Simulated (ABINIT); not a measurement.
Two runs on Ca2Ge (Fm-3m).

It takes space group Fm-3m (No. 225, cubic). The conventional cell has a = 7.187 Å, b = 7.187 Å, c = 7.187 Å, α = 90.00°, β = 90.00°, γ = 90.00°. Ca has 4 Ge at 3.11 Å nearest. Nearest to Ge lie 8 Ca at 3.11 Å. Farther neighbours are not listed.

```xyz
3
Lattice="0.0000 3.5937 3.5937 3.5937 0.0000 3.5937 3.5937 3.5937 0.0000" Properties=species:S:1:pos:R:3 pbc="T T T"
Ca    5.3906    5.3906    5.3906
Ca    1.7969    1.7969    1.7969
Ge    0.0000    0.0000    0.0000
```

The cell and positions are those that the Materials Project relaxed with its own functionals (PBE, PBE+U or r2SCAN), kept fixed.

The first (ABINIT, G0W0 on LDA, norm-conserving files, 2×2×2 mesh, 55 bands, screening to 87.1 eV, Godby-Needs plasmon pole) moved the gap on the mesh from 0.55 eV to 1.14 eV.

Q: What gap does the second give (ABINIT, self-consistent COHSEX on LDA, norm-conserving files, 2×2×2 mesh, 55 bands, screening to 87.1 eV, static, carried to self-consistency)?

1.64 eV, that is +0.50 eV from the first. The static self-energy lacks the factor Z, and iterating it weakens the screening, so it overshoots.

The 2×2×2 mesh is coarse for this cell, which bears on the long-range parts of exchange and screening.

The norm-conserving file of at least one element keeps a d shell over frozen s and p shells of the same row. Exchange with those shells is missing from the self-energy, an error of 0.3 to 0.9 eV in cases checked, whose sign depends on which edge lies on those atoms.

Measured cost of this study's runs, whether or not they are used above (ABINIT, LDA, Ca2Ge, 3 atoms, cutoff 35 Ha), all on 4 MPI ranks of Arm Neoverse V1, shared host:

| run | k-mesh | bands | screening cutoff | frequencies | runs | wall time |
| --- | --- | --- | --- | --- | --- | --- |
| SCF | 6×6×6 | – | – | – | 1 | 37 s |
| states at fixed density | 2×2×2 | 59 | – | – | 1 | 17 s |
| screening | 2×2×2 | 55 | 3.2 Ha | plasmon pole | 1 | 5.5 s |
| G0W0 self-energy | 2×2×2 | 55 | 3.2 Ha | plasmon pole | 1 | 4.3 s |
| self-consistent COHSEX self-energy, one cycle | 2×2×2 | 55 | 3.2 Ha | – | 3 | 8.7 to 8.8 s each |
| screening, one cycle | 2×2×2 | 55 | 3.2 Ha | – | 4 | 3.7 to 4.6 s each |

Each time is that of one step. Some steps read the files of earlier runs, which need not all be listed here.

[Paths, hosts, dates, memory and timing lines, banners, echoed tables and standing remarks are left out of the program output.]

[Logs are printed without paths, hosts, clocks, repeated set-up lines and the standing remarks that a program may print on its own settings, such as how far it seeks lower states.]

[Runs of the session that timed out or met a known fault of the program may be left out.]

[Hosts, paths, dates, database ids (printed as entryN), source tags and the programs' standing remarks are cut or masked in the printed files.]

[G0W0 gaps are taken among the corrected bands and points alone; a level outside them can change the order at an edge.]

[Where the unnamed code stands beside ABINIT at settings called matched, ABINIT's density can come from a denser mesh and the files from another edition; pairs whose starting gaps differed by over 0.03 eV were left out, so agreement reads better than it is.]
